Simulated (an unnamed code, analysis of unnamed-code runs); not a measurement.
## Where C_P puts its levels in the gap of BP (F-43m)

Aim: at which Fermi levels does C_P in BP (F-43m) change its charge? The model is a cell of 64 host atoms with 1 P taken out and 1 C put in.

Program: the unnamed code. Level of theory: place-levels on r2SCAN runs: charge-transition levels and formation energies with image-charge correction and potential alignment at the atomic sites. Results are calculated unless marked as measured.

### 1. The structure

The cell holds 64 atoms: 32 B, 31 P and 1 C. Its edges and angles: a = 9.073 Å, b = 9.073 Å, c = 9.073 Å, α = 90.0°, β = 90.0°, γ = 90.0°. It derives from BP (space group F-43m). Nearest the centre at fractional (0.375, 0.375, 0.375): C8 at 0.00 Å, B12 at 1.96 Å, B19 at 1.96 Å, B34 at 1.96 Å, B57 at 1.96 Å, P7 at 3.21 Å, P6 at 3.21 Å, P5 at 3.21 Å.

Coordinates:

```xyz
64
Lattice="9.0728 0.0000 0.0000 0.0000 0.0000 -9.0728 0.0000 9.0728 0.0000" Properties=species:S:1:pos:R:3 pbc="T T T"
B     0.0000    0.0000    0.0000
B     0.0000    2.2682   -2.2682
B     2.2682    2.2682    0.0000
B     2.2682    0.0000   -2.2682
P     1.1341    3.4023   -1.1341
P     1.1341    1.1341   -3.4023
P     3.4023    1.1341   -1.1341
C     3.4023    3.4023   -3.4023
B     0.0000    4.5364    0.0000
B     0.0000    6.8046   -2.2682
B     2.2682    6.8046    0.0000
B     2.2682    4.5364   -2.2682
P     1.1341    7.9387   -1.1341
P     1.1341    5.6705   -3.4023
P     3.4023    5.6705   -1.1341
P     3.4023    7.9387   -3.4023
B     0.0000    0.0000   -4.5364
B     0.0000    2.2682   -6.8046
B     2.2682    2.2682   -4.5364
B     2.2682    0.0000   -6.8046
P     1.1341    3.4023   -5.6705
P     1.1341    1.1341   -7.9387
P     3.4023    1.1341   -5.6705
P     3.4023    3.4023   -7.9387
B     0.0000    4.5364   -4.5364
B     0.0000    6.8046   -6.8046
B     2.2682    6.8046   -4.5364
B     2.2682    4.5364   -6.8046
P     1.1341    7.9387   -5.6705
P     1.1341    5.6705   -7.9387
P     3.4023    5.6705   -5.6705
P     3.4023    7.9387   -7.9387
B     4.5364    0.0000    0.0000
B     4.5364    2.2682   -2.2682
B     6.8046    2.2682    0.0000
B     6.8046    0.0000   -2.2682
P     5.6705    3.4023   -1.1341
P     5.6705    1.1341   -3.4023
P     7.9387    1.1341   -1.1341
P     7.9387    3.4023   -3.4023
B     4.5364    4.5364    0.0000
B     4.5364    6.8046   -2.2682
B     6.8046    6.8046    0.0000
B     6.8046    4.5364   -2.2682
P     5.6705    7.9387   -1.1341
P     5.6705    5.6705   -3.4023
P     7.9387    5.6705   -1.1341
P     7.9387    7.9387   -3.4023
B     4.5364    0.0000   -4.5364
B     4.5364    2.2682   -6.8046
B     6.8046    2.2682   -4.5364
B     6.8046    0.0000   -6.8046
P     5.6705    3.4023   -5.6705
P     5.6705    1.1341   -7.9387
P     7.9387    1.1341   -5.6705
P     7.9387    3.4023   -7.9387
B     4.5364    4.5364   -4.5364
B     4.5364    6.8046   -6.8046
B     6.8046    6.8046   -4.5364
B     6.8046    4.5364   -6.8046
P     5.6705    7.9387   -5.6705
P     5.6705    5.6705   -7.9387
P     7.9387    5.6705   -5.6705
P     7.9387    7.9387   -7.9387
```

The host's dielectric constants go in as inputs: 9.30 for the electrons alone, 9.45 with the ions, computed on the host (DFPT, PBEsol, on the LDA cell), and a cell off the functional's own equilibrium shifts the ionic part.

The cell's shortest repeat is 9.1 Å.

### 2. The runs of each charge state

Levels follow from differences of total energies between charge states, each relaxed by itself.

Random displacements of about 0.05 Å break the site symmetry at the start, so that the relaxation can reach a distorted minimum if there is one. Forces are taken at the zone centre alone. The cell holds 1 electron more than the neutral one, with a uniform background that keeps it neutral on the whole.

The sampling was tested on the host first: at the k-points planned (1x1x1 Gamma-centred) its energy lies 0.108 eV an atom from the dense-mesh value, so the final energies take a denser sampling.

One state's input; the others differ in charge, spin, start and seed, and in occupations where the table says so.

qm1.relax_smeared/input.yaml reads:

```yaml
crystal:
  lattice:
    - [4.53640391, 0.0, 0.0]
    - [0.0, 0.0, -4.53640391]
    - [0.0, 4.53640391, 0.0]
  atoms:
    - { symbol: B, position: [0.0, 0.0, 0.0] }
    - { symbol: B, position: [0.0, 0.5, 0.5] }
    - { symbol: B, position: [0.5, 0.0, 0.5] }
    - { symbol: B, position: [0.5, 0.5, 0.0] }
    - { symbol: P, position: [0.25, 0.25, 0.75] }
    - { symbol: P, position: [0.25, 0.75, 0.25] }
    - { symbol: P, position: [0.75, 0.25, 0.25] }
    - { symbol: P, position: [0.75, 0.75, 0.75] }
  supercell: [2, 2, 2]
  defects: [{ substitution: { at: 7, symbol: C } }]
total_charge: -1
basis:
  ecutwfc: 500
  xc_grid: 2
hamiltonian:
  xc: r2scan
kpoints:
  mp_grid: { grid: [1, 1, 1] }
scf:
  occupations: { method: fermi_dirac, width: 0.01 }
  max_iter: 60
output:
  forces: true
  charged_corrections: { epsilon: 9.3, static_epsilon: 9.45 }
relax:
  f_tol: 0.01
  max_steps: 80
  random_displacement: { amplitude: 0.05, seed: 9035 }
checkpoint:
  write: "../qm1.relax_smeared.run"
  compress: false
  write_wavefunctions: true
  write_every: 100000
```

Command:

```
dft run input.yaml --threads 4 --pin off --max-ram 7536MiB --backend cpu --events-out ev --progress --plain --runs-dir out
```

Defect states can disperse in a cell of this size, so the energy is taken again at a 2×2×2 shifted mesh, on the relaxed structure.

The run of this state that the levels use, under r2SCAN:

qm1.point/input.yaml reads:

```yaml
crystal:
  checkpoint: "../qm1.relax_smeared.run"
  host: checkpoint
total_charge: -1
basis:
  ecutwfc: 500
  xc_grid: 2
hamiltonian:
  xc: r2scan
kpoints:
  mp_grid: { grid: [2, 2, 2], shift: [0.5, 0.5, 0.5] }
scf:
  occupations: { method: fermi_dirac, width: 0.01 }
  max_iter: 60
output:
  forces: true
  eigenvalues: true
  charged_corrections:
    epsilon: 9.3
    static_epsilon: 9.45
    defect_position: [0.375, 0.375, 0.375]
  eigenstates: { localisation: true }
  populations: true
  band_densities: [{ bands: [v1, v1] }, { bands: [c1, c1] }]
  write_density: true
  write_potential: true
  volumetric_format: npy
  elf: true
checkpoint:
  read: "../qm1.relax_smeared.run"
  write: "../qm1.point.run"
  compress: false
  write_wavefunctions: false
  write_every: 100000
```

Relaxations under r2SCAN at the zone centre alone; times on 4 threads of Arm Neoverse V2, shared host:

| charge | moment (μB) | occupations | outcome | steps | largest displacement against the far atoms (Å) | time |
| --- | --- | --- | --- | --- | --- | --- |
| 0 | 1 | fermi-dirac | converged | 8 | 0.25 | 1.9 min |
| −1 | 0 | fermi-dirac | converged | 5 | 0.24 | 34 s |

Single points under r2SCAN at a 2×2×2 shifted mesh; times on 4 threads of Arm Neoverse V2, shared host:

| charge | moment (μB) | occupations | outcome | time |
| --- | --- | --- | --- | --- |
| 0 | 1 | fermi-dirac | converged | 89 s |
| −1 | 0 | fermi-dirac | converged | 17 s |

Distances (Å) from C8 to the nearest atoms after relaxation with r2SCAN:

| charge | moment (μB) | 1. | 2. | 3. | 4. | 5. | 6. |
| --- | --- | --- | --- | --- | --- | --- | --- |
| −1 | 0 | B 1.72 | B 1.72 | B 1.72 | B 1.72 | P 3.16 | P 3.16 |
| 0 | 1 | B 1.71 | B 1.71 | B 1.71 | B 1.76 | P 3.15 | P 3.15 |

### 3. Levels against the band edges, r2SCAN

A charged cell interacts with its images and the background, and its potential has another zero than the host's. place-levels removes the first by a point-charge model, screened by the static dielectric constant since the ions have relaxed around the charge, and the second by comparing potentials at atoms far from the defect.

The host is a run of the defect-free crystal in the same cutoffs, grids and k-points, so that basis and sampling errors cancel in part in the differences. The host is run in a cell of 8 atoms on a matching mesh. Its band edges are searched through the zone by a band path, so the gap is smaller than, or equal to, that on the mesh. Chemical potentials are energies per atom of P (black phosphorus) and C (diamond), run with the same functional and cutoff. Carbon is taken as diamond, which semilocal functionals can put about 0.1 eV an atom over graphite.

levels.point.yaml reads:

```yaml
host:
  run: host.point.run
states: [q0_M1.point.run, qm1.point.run]
geometry_from:
  q0_M1.point.run: q0_M1.relax_smeared.run
  qm1.point.run: qm1.relax_smeared.run
chemical_potentials:
  P:
    energy: -759.163824
    dataset: <sha256 of the dataset>
  C:
    energy: -251.555749
    dataset: <sha256 of the dataset>
epsilon: 9.3
static_epsilon: 9.45
vertical:
  - { from: qm1.point.run, to: qm1.point_neutral.run }
```

Command:

```
dft place-levels levels.point.yaml -- --threads 4 --pin off --max-ram 7536MiB
```

Numbers of over 12 decimals in the logs are rounded to 6 here.

Output:

```text
[... repeated set-up lines and file paths are left out, and long positions are rounded to six places ...]
(0/-1) 0.077 eV beneath the valence edge (-0.134 eV without the band-filling correction), in the valence band
formation energy of charge 0: +2.745 eV with the Fermi level at the valence edge
formation energy of charge -1: +2.669 eV with the Fermi level at the valence edge
vertical -1 to 0: no energy, since no alignment is typed
  the change from vertical[0].from (qm1.point.run) to vertical[0].to (qm1.point_neutral.run): by its potential at epsilon 9.3 it stands at 0.375 0.375 0.375, with an rms radius of about 6.1 Å (3.5 3.5 3.5 Å across the planes of the cell's vectors); [...]
  edges by r2scan, gap 1.410 eV; the host is sampled to repeats of 25.66 Å
  the defect's cells are sampled to repeats of 25.66 Å, like sampling
  charge 0: +0.000 eV for its dipole among its images, +0.000 omitted
  states[0] (q0_M1.point.run): levels filled in part (TS 0.006 eV): its energy is of no whole electron's
  charge -1: -28814.4510 eV with its correction of +0.385 eV, at epsilon 9.45, aligned at sites: -0.1463 eV, mean over 35 atomic sites at or beyond 4.54 Å from the defect at [0.3750, 0.3750, 0.3750], with +0.000000 for the charge's moments and without [...]
  of states[0] (q0_M1.point.run): a band-filling correction moves a carrier to the host's band edge, which changes its energy by -0.058 eV; [...]
  of states[1] (qm1.point.run): how wide its charge is, is not read beside other atoms or cores, and a band state would take no correction. [...]
  of vertical[0].from (qm1.point.run): it parts from the run at its places by a charge that spreads by about 3.5 Å along one vector (1.6 Å or more is wide), by its potential at epsilon 9.3, taken for that of held ions (one typed too small widens it), where [...]
  vertical[0].to (qm1.point_neutral.run): levels filled in part (TS 0.014 eV): its energy is of no whole electron's
  of vertical[0].to (qm1.point_neutral.run): stability_check_not_made
```

Wall time 0.18 s (4 threads of Arm Neoverse V2, shared host).

Levels between the charges placed, in eV above the valence top:

|  | gap (eV) | (0/−1) |
| --- | --- | --- |
| r2SCAN | 1.41 | -0.08 |

Corrections by state:

| charge | moment (μB) | image terms and alignment (eV) | band filling (eV) | ε used | over the lowest of its charge, as the program ranks them, band filling apart (eV) |
| --- | --- | --- | --- | --- | --- |
| 0 | 1.0 | 0.000 | -0.058 | - | 0.000 |
| −1 | 0.0 | 0.385 | - | 9.45 | 0.000 |

The charged structures listed were also run neutral, and place-levels reads from each pair, by the potential or the spins, how wide the charge is by which they differ; that can be the carrier of either run.

| charge | rms radius (Å) | spread where it is widest against the cell (Å) | wide from (Å) | reading |
| --- | --- | --- | --- | --- |
| −1 | 6.1 | 3.53 | 1.57 | wide |

The neutral runs of these pairs need not share the spin of the lowest neutral state, and very wide values only mean spread over the cell.

From the program's caveats on the states, each cut to its opening words:

- charge 0 (1 μB): a band-filling correction moves a carrier to the host's band edge, which changes its energy by -0.058 eV
- charge 0 (1 μB): its sublattices stand up to 0.0063 Å off the host's, which by the two runs' forces adds about +0.03 eV to its energy against the host's, and moves the band [...]
- charge 0 (1 μB): its moments are held at its close (magnetization.spin_locking), by a field of 0.052 eV a Bohr magneton, and its energy and levels are of the state that this [...]
- charge 0 (1 μB): flagged: stability check not made
- charge −1: how wide its charge is, is not read beside other atoms or cores, and a band state would take no correction

The host's formation energy from the elements is -0.484 eV per atom; it sets how far the chemical potentials can move.

Formation energies (eV), B-rich (Δμ(B) = 0.00 eV, Δμ(P) = -0.97 eV, Δμ(C) = 0.00 eV):

| charge | Fermi level at the valence top | at the conduction bottom |
| --- | --- | --- |
| 0 | 1.78 | 1.78 |
| −1 | 1.70 | 0.29 |

Formation energies (eV), P-rich (Δμ(P) = 0.00 eV, Δμ(B) = -0.97 eV, Δμ(C) = 0.00 eV):

| charge | Fermi level at the valence top | at the conduction bottom |
| --- | --- | --- |
| 0 | 2.75 | 2.75 |
| −1 | 2.67 | 1.26 |

### 4. Results

* gap of the host: 1.41 eV (r2SCAN)
* level (0/minus 1): 0.08 eV below the valence top (-0.13 eV above the valence top without the band-filling term)
* lowest of the charges placed, just above the valence top (0.02 eV): −1
* lowest of the charges placed, just below the conduction bottom (0.02 eV): −1
* lowest formation energy at mid-gap of the charges run, B-rich: 0.99 eV
* lowest formation energy at mid-gap of the charges run, P-rich: 1.96 eV

**Reading.** Of the charges placed (−1 and 0), −1 is the lowest from 0.02 eV above the valence top to 0.02 eV below the conduction bottom, a gap of 1.41 eV. Charges above 0 and below −1 were not placed, so these runs say nothing of levels that involve them. States placed: 0 at 1 μB; −1 at 0 μB. Other spin states or structures, where not listed, weren't placed. The program finds carriers beyond a band edge of the host and adds a band-filling term at charge 0 (-0.06 eV); steps to such a charge show no bound level, and a defect level inside a band would be read the same way. C is taken at its element; compounds, which aren't counted here, bound the chemical potentials and would shift these formation energies. What this leaves open: r2SCAN makes the gap too small and tends to spread out bound carriers; force components of up to 0.15 eV/Å remain in a run at the final settings.

[Logs are printed without paths, hosts, clocks, repeated set-up lines and the standing remarks that a program may print on its own settings, such as how far it seeks lower states.]

[Hosts, paths, dates, database ids (printed as entryN), source tags and the programs' standing remarks are cut or masked in the printed files.]

[Where a table of states has a column of steps, it counts the stored structures, which are thinned; the runs took as many ionic steps or more.]

[A defect's name tells the site on which it was built; relaxed atoms can leave that site.]

[For some hosts the program warned that the k-mesh of the response run may be too coarse for force constants and the static dielectric constant; such warnings are not shown here.]
